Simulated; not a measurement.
# Charge state 0 of O_i (6-fold void) in Na2MoO4 (Fd-3m), part 2 of 2

Wanted: the geometry of O_i (6-fold void) at charge 0 in Na2MoO4 (Fd-3m), and the states that it brings. We take a cell of 56 host atoms with 1 O put in.

Plane-wave PAW DFT, PBEsol; relaxation and single points of a defect supercell.

So far. Step 2 (Relaxing the atoms, PBEsol): Among the atoms that came to bonding distance: O36–O57 1.49 Å (from 1.98).

## (3) Levels and charges at this geometry

Level of this step: plane-wave PAW DFT, PBEsol; single point of a neutral defect supercell on the structure relaxed with PBEsol.

Defect states can disperse in a cell of this size, so the energy is taken again at a 2×2×2 shifted mesh, on the relaxed structure. This run also reports how far each state near the gap is spread.

The sampling is now a 2×2×2 shifted mesh.

q0.point/input.yaml

```yaml
crystal:
  checkpoint: "../q0.relax.run"
  host: checkpoint
basis:
  ecutwfc: 420
  xc_grid: 2
hamiltonian:
  xc: pbesol
kpoints:
  mp_grid: { grid: [2, 2, 2], shift: [0.5, 0.5, 0.5] }
scf:
  occupations: { method: fermi_dirac, width: 0.01 }
  max_iter: 100
output:
  forces: true
  eigenvalues: true
  charged_corrections:
    epsilon: 2.94
    static_epsilon: 6.43
    defect_position: [0.397476, 0.625, 0.352524]
  eigenstates: { localisation: true }
  populations: true
  band_densities: [{ bands: [v1, v1] }, { bands: [c1, c1] }]
  write_density: true
  write_potential: true
  volumetric_format: npy
checkpoint:
  read: "../q0.relax.run"
  write: "../q0.point.run"
  compress: false
  write_wavefunctions: false
  write_every: 100000
```

Command:

```
> dft run input.yaml --threads 4 --pin off --max-ram 7536MiB --backend cpu --events-out ev --progress --plain --runs-dir out
```

Numbers of over 12 decimals in the logs are rounded to 6 here.

What it wrote:

```text
[...]
crystal.checkpoint: the structure is that of <dir>, a `relax` run, at its step 15: its result, under pbesol at a charge of 0 e; 57 atoms read, 0 with a starting moment; crystal.structure_sha256 for this input is
[...]
Crystal: 57 atoms, lattice volume = 750.032 Å³
Basis set: ecut = 420 eV, 14771 PW (Γ), exchange–correlation on 128×128×128 points (8 copies of the dense FFT grid, shifted against one another)
Bands: 284, of which v1, the nominal top of the filled ones, is band 227 counted from 1 (226 counted from 0)
Symmetry: 1 space group operations
[...]
k-points: 4 of 8 (time reversal used)
[...]
Stability of the state it starts from, as read at its close in the unpolarized treatment: not read negative (Ritz values of 1 − χ₀K, real part plus size of imaginary part, from 0.98 to 1.1, by its mixing steps under no symmetry)
[...]
iter 1 solved again at ethr=1.18e-7 eV; its pass at ethr=3.10e-3 eV (dr2=5.36e-4 eV) is discarded
[...]
SCF iter   5: F=-81332.472062 eV  HF=-81332.472062 eV  |F-HF|=5.82e-10  |Δ(HF+E_count)|=   1.31e-9  Δρ=2.68e-6  dr2=5.88e-8  ethr=2.20e-11  ⟨swp⟩=6.5  Hψ=6391  notcnv=0
SCF 1 converged in 5 iterations: F = -81332.472062 eV  dr2 = 5.88e-8
[...]
SCF converged after 5 iterations
Free energy (F): -81332.472062 eV
[...]
Internal energy: -81332.472062 eV  (E = F + TS)
E sigma→0 (E₀):  -81332.472062 eV
Fermi energy:    6.843783 eV
[...]
--- Forces (eV/Å), atoms counted from 1 ---
  atom   1  Na    -0.00046525     0.00017055     0.00055233
  atom   2  Na     0.00085755    -0.00047647     0.00077175
  [... 6 atoms left out ...]
  atom   9  Na     0.00103956    -0.00201666    -0.00142222
  [... 10 atoms left out ...]
  atom  20  Mo     0.00963021     0.01604956    -0.00985496
  [... 1 atom left out ...]
  atom  22  Mo    -0.00595628     0.00061797    -0.00343801
  [... 3 atoms left out ...]
  atom  26  O     -0.00387709     0.00146325    -0.00041607
  [... 3 atoms left out ...]
  atom  30  O      0.00246198    -0.00696022    -0.00176721
  [... 5 atoms left out ...]
  atom  36  O      0.01315779     0.00023119     0.01638192
  [... 5 atoms left out ...]
  atom  42  O      0.00139726     0.00191548     0.00077779
  [... 6 atoms left out ...]
  atom  49  O     -0.00243544    -0.00341498     0.00274856
  [... 4 atoms left out ...]
  atom  54  O      0.00367375    -0.00343564     0.00205154
  [... 2 atoms left out ...]
  atom  57  O     -0.01577280    -0.00536767    -0.01182813
  max |Σ_I F_I| component: 1.60e-4 eV/Å
--- Band table (eV) ---
[...]
[... further k-points left out ...]
--- Löwdin populations: 57 sites ---
  site symbol       q [e]
     0     Na      8.2564
     1     Na      8.2578
  [... 6 atoms left out ...]
     8     Na      8.2558
  [... 10 atoms left out ...]
    19     Mo     12.3922
  [... 1 atom left out ...]
    21     Mo     12.4189
  [... 3 atoms left out ...]
    25      O      6.7027
  [... 3 atoms left out ...]
    29      O      6.6478
  [... 5 atoms left out ...]
    35      O      6.4099
  [... 5 atoms left out ...]
    41      O      6.7117
  [... 6 atoms left out ...]
    48      O      6.6863
  [... 4 atoms left out ...]
    53      O      6.6891
  [... 2 atoms left out ...]
    56      O      6.4104
  spilling = 0.004646 (of n_electrons = 454.000000)
--- Band densities, each state counted as filled ---
  window                                       electrons  max residual (eV)  cut levels
  bands: [v1, v1]                               2.000000             3.3e-9           0
  bands: [c1, c1]                               2.000000             2.1e-5           0
```

Wall time 1.9 min (4 threads of Arm Neoverse N1, shared host); peak memory 3.9 GiB; 6.5 min of CPU time.

Under PBEsol at a 2×2×2 shifted mesh the largest force component on this structure is 0.02 eV/Å.

From eigenstates.tsv, first k-point; energies on the run's zero. The participation number counts the atoms that a state is spread over, of 57; bands count from 0.

| spin | band | energy (eV) | occupation | participation | largest share on | share |
| --- | --- | --- | --- | --- | --- | --- |
| both | 221 | 4.207 | 2.00 | 25.6 | O56 | 0.09 |
| both | 222 | 4.234 | 2.00 | 25.2 | O31 | 0.08 |
| both | 223 | 4.243 | 2.00 | 27.4 | O53 | 0.06 |
| both | 224 | 4.261 | 2.00 | 22.2 | O54 | 0.12 |
| both | 225 | 4.373 | 2.00 | 8.5 | O39 | 0.17 |
| both | 226 | 5.326 | 2.00 | 3.2 | O57 | 0.40 |
| both | 227 | 8.358 | 0.00 | 3.2 | Mo20 | 0.53 |
| both | 228 | 8.791 | 0.00 | 17.9 | Mo24 | 0.12 |
| both | 229 | 8.811 | 0.00 | 17.0 | Mo24 | 0.14 |
| both | 230 | 8.817 | 0.00 | 17.7 | Mo23 | 0.11 |
| both | 231 | 8.827 | 0.00 | 12.2 | Mo22 | 0.24 |

Under PBEsol at the first k-point of a 2×2×2 shifted mesh, the highest filled state is spread over 3 of 57 atoms, and the lowest empty one, 3.03 eV above it, is spread over 3 of 57 atoms.

Valence electrons by atom (Löwdin), nearest atoms first, with the excess over far atoms of the same element, which can also hold differences between inequivalent host sites (the log counts sites from 0):

| atom | distance from the centre (Å) | electrons | excess |
| --- | --- | --- | --- |
| O57 | 1.34 | 6.410 | -0.290 |
| Mo22 | 2.00 | 12.419 | -0.002 |
| Mo20 | 2.02 | 12.392 | -0.029 |
| O54 | 2.06 | 6.689 | -0.011 |
| O26 | 2.24 | 6.703 | 0.002 |
| O49 | 2.29 | 6.686 | -0.014 |
| O42 | 2.31 | 6.712 | 0.011 |
| O30 | 2.43 | 6.648 | -0.053 |

Smooth density of the highest filled band in the ac plane at fractional y = 0.625, through the centre, with atoms of Na and O within 0.45 Å of it.

Ten steps, logarithmic in the rise over the least value, from '_' (0.0 Å⁻³) to '@' (1.1 Å⁻³), each cell a mean:
```
__________________________________________________
__________________________________________________
__________________________________________________
__________________________________________________
__________________________________________________
__________________________________________________
__________________________________________________
____________________..____________________________
__________________....____________________......__
________________....________......__________..____
____________________________::----::______________
__________________________..--**##++______________
____________________________--%%@@##::..__________
____________________..::----..++##**==..__________
____________________..--**%%++..--==--..__________
____________________..--##@@##--__....____________
______________________::==****==..________________
__________________________::==--..________________
__________________________......__________________
__________________________________________________
__________________________________________________
__________________..______________________________
__________________________________________________
__________________________________________________
```
Columns run along a (9.1 Å), rows up along c (9.1 Å). Atoms in or near the plane, at fractional coordinates: Na at (0.12, 0.63), Na at (0.63, 0.10), Na at (0.37, 0.88), Na at (0.89, 0.37), O at (0.38, 0.62), O at (0.88, 0.11), O at (0.11, 0.89), O at (0.66, 0.45), O at (0.14, 0.36), O at (0.63, 0.85), O at (0.36, 0.13), O at (0.87, 0.64), O at (0.54, 0.34).

Smooth density of the lowest empty band in the ac plane at fractional y = 0.625, through the centre, with atoms of Na and O within 0.45 Å of it.

Values in Å⁻³, 13 rows by 16 columns, each cell a mean:
```
0.00 0.00 0.00 0.00 0.00 0.00 0.00 0.00 0.00 0.00 0.00 0.00 0.00 0.00 0.00 0.00
0.00 0.00 0.00 0.00 0.00 0.00 0.00 0.00 0.00 0.00 0.00 0.00 0.00 0.00 0.00 0.00
0.00 0.00 0.00 0.00 0.00 0.00 0.00 0.00 0.00 0.00 0.00 0.00 0.00 0.00 0.00 0.00
0.00 0.00 0.00 0.00 0.00 0.00 0.00 0.00 0.00 0.00 0.00 0.00 0.00 0.00 0.00 0.00
0.00 0.00 0.00 0.00 0.00 0.03 0.12 0.01 0.00 0.00 0.00 0.00 0.00 0.00 0.00 0.00
0.00 0.00 0.00 0.00 0.00 0.02 0.08 0.03 0.05 0.01 0.00 0.00 0.00 0.00 0.00 0.00
0.00 0.00 0.00 0.00 0.00 0.00 0.01 0.11 0.13 0.02 0.03 0.01 0.00 0.00 0.00 0.00
0.00 0.00 0.00 0.00 0.00 0.00 0.00 0.02 0.02 0.01 0.02 0.01 0.00 0.00 0.00 0.00
0.00 0.00 0.00 0.00 0.00 0.00 0.00 0.00 0.04 0.02 0.00 0.00 0.00 0.00 0.00 0.00
0.00 0.00 0.00 0.00 0.00 0.00 0.00 0.00 0.00 0.01 0.00 0.00 0.00 0.00 0.00 0.00
0.00 0.00 0.00 0.00 0.00 0.00 0.00 0.00 0.00 0.00 0.00 0.00 0.00 0.00 0.00 0.00
0.00 0.00 0.00 0.00 0.00 0.00 0.00 0.00 0.00 0.00 0.00 0.00 0.00 0.00 0.00 0.00
0.00 0.00 0.00 0.00 0.00 0.00 0.00 0.00 0.00 0.00 0.00 0.00 0.00 0.00 0.00 0.00
```
Columns run along a (9.1 Å), rows up along c (9.1 Å). Atoms in or near the plane, at fractional coordinates: Na at (0.12, 0.63), Na at (0.63, 0.10), Na at (0.37, 0.88), Na at (0.89, 0.37), O at (0.38, 0.62), O at (0.88, 0.11), O at (0.11, 0.89), O at (0.66, 0.45), O at (0.14, 0.36), O at (0.63, 0.85), O at (0.36, 0.13), O at (0.87, 0.64), O at (0.54, 0.34).

Valence density in the ac plane at fractional y = 0.625, through the centre, with atoms of Na and O within 0.45 Å of it. It is the smooth field of the valence electrons, not physical close to the nuclei.

Ten steps, logarithmic in the rise over the least value, from '_' (0 e/Å³) to '@' (17 e/Å³), each cell a mean:
```
::--==--::..____..::..______........________......
::++****==::__::**##**::__..--====--..__________..
::++####++::..==%%@@%%==..::++####++::..________..
::==****==::__--##@@##--__::++####**--..__________
..::----::..__..--++--..__..==****==::....________
____....__________....______::------::::........__
____::::..____..::::::..______........::--====::..
__--####++..__::==++++--..__________..--++****==::
..++@@@@##::..--**####==::__________..--**####++::
..==%%@@**::..--**##**==::..________..::==****==::
__..--==::____::--++==--::....::::::....::----::..
______..________..::::::....::==++++--..__....____
____..::::..________......::--**####==..__......__
__::==++++--..________..::--==++####==::..++**++::
..--**####++::________::++****++++==--..--%%@@%%==
..--**####++::..______::**####++--::..__--##@@%%--
__::==++++--::..______::++####==::______..==**==..
____..::::::::..........::====::..________......__
______......::::----::............______..::::....
__________..::==****++::____::====::__..::==++==::
..__________::++####**--....**%%%%++....==**##**--
..__________..==**##++::__..**@@@@**....==####**==
....________..::--==--..____==####==__..--++++++--
::::....________......______..::::..____..::::::::
```
Columns run along a (9.1 Å), rows up along c (9.1 Å). Atoms in or near the plane, at fractional coordinates: Na at (0.12, 0.63), Na at (0.63, 0.10), Na at (0.37, 0.88), Na at (0.89, 0.37), O at (0.38, 0.62), O at (0.88, 0.11), O at (0.11, 0.89), O at (0.66, 0.45), O at (0.14, 0.36), O at (0.63, 0.85), O at (0.36, 0.13), O at (0.87, 0.64), O at (0.54, 0.34).

## (4) Outcome

- charge: 0
- total moment: none, the run has no spin polarisation
- energy gained in the first finished relaxation of this state as set up: 5.50 eV, from the start as set up
- largest displacement from the places given at the start: 1.34 Å
- neighbours of O57: O 1.49, Mo 1.96, Na 2.25, Na 2.49, O 2.54, O 2.69 Å
- highest filled state at the first k-point: spread over 3 of 57 atoms
- lowest empty state at the first k-point: 3.03 eV above it, spread over 3 of 57 atoms

What this shows: At charge 0 the cell relaxes by 5.50 eV from its start (a figure that depends in part on that start) in its first finished relaxation; after the last one (PBEsol) atoms stand up to 1.34 Å from the places given at the start; at the first k-point the highest filled state is spread over 3 of 57 atoms and the lowest empty one lies 3.03 eV above it. The energy fell by 5.503 eV from the randomly displaced start; against the sites as typed, O57 ends farthest off, by 1.34 Å, once the mean shift is taken out. O57 ends 1.34 Å from where it was put, so the defect's name tells the start alone. What this leaves open: PBEsol makes the gap too small and tends to spread out bound carriers.

[Logs are printed without paths, hosts, clocks, repeated set-up lines and the standing remarks that a program may print on its own settings, such as how far it seeks lower states.]

[Hosts, paths, dates, database ids (printed as entryN), source tags and the programs' standing remarks are cut or masked in the printed files.]

[A defect's name tells the site on which it was built; relaxed atoms can leave that site.]

[For some hosts the program warned that the k-mesh of the response run may be too coarse for force constants and the static dielectric constant; such warnings are not shown here.]
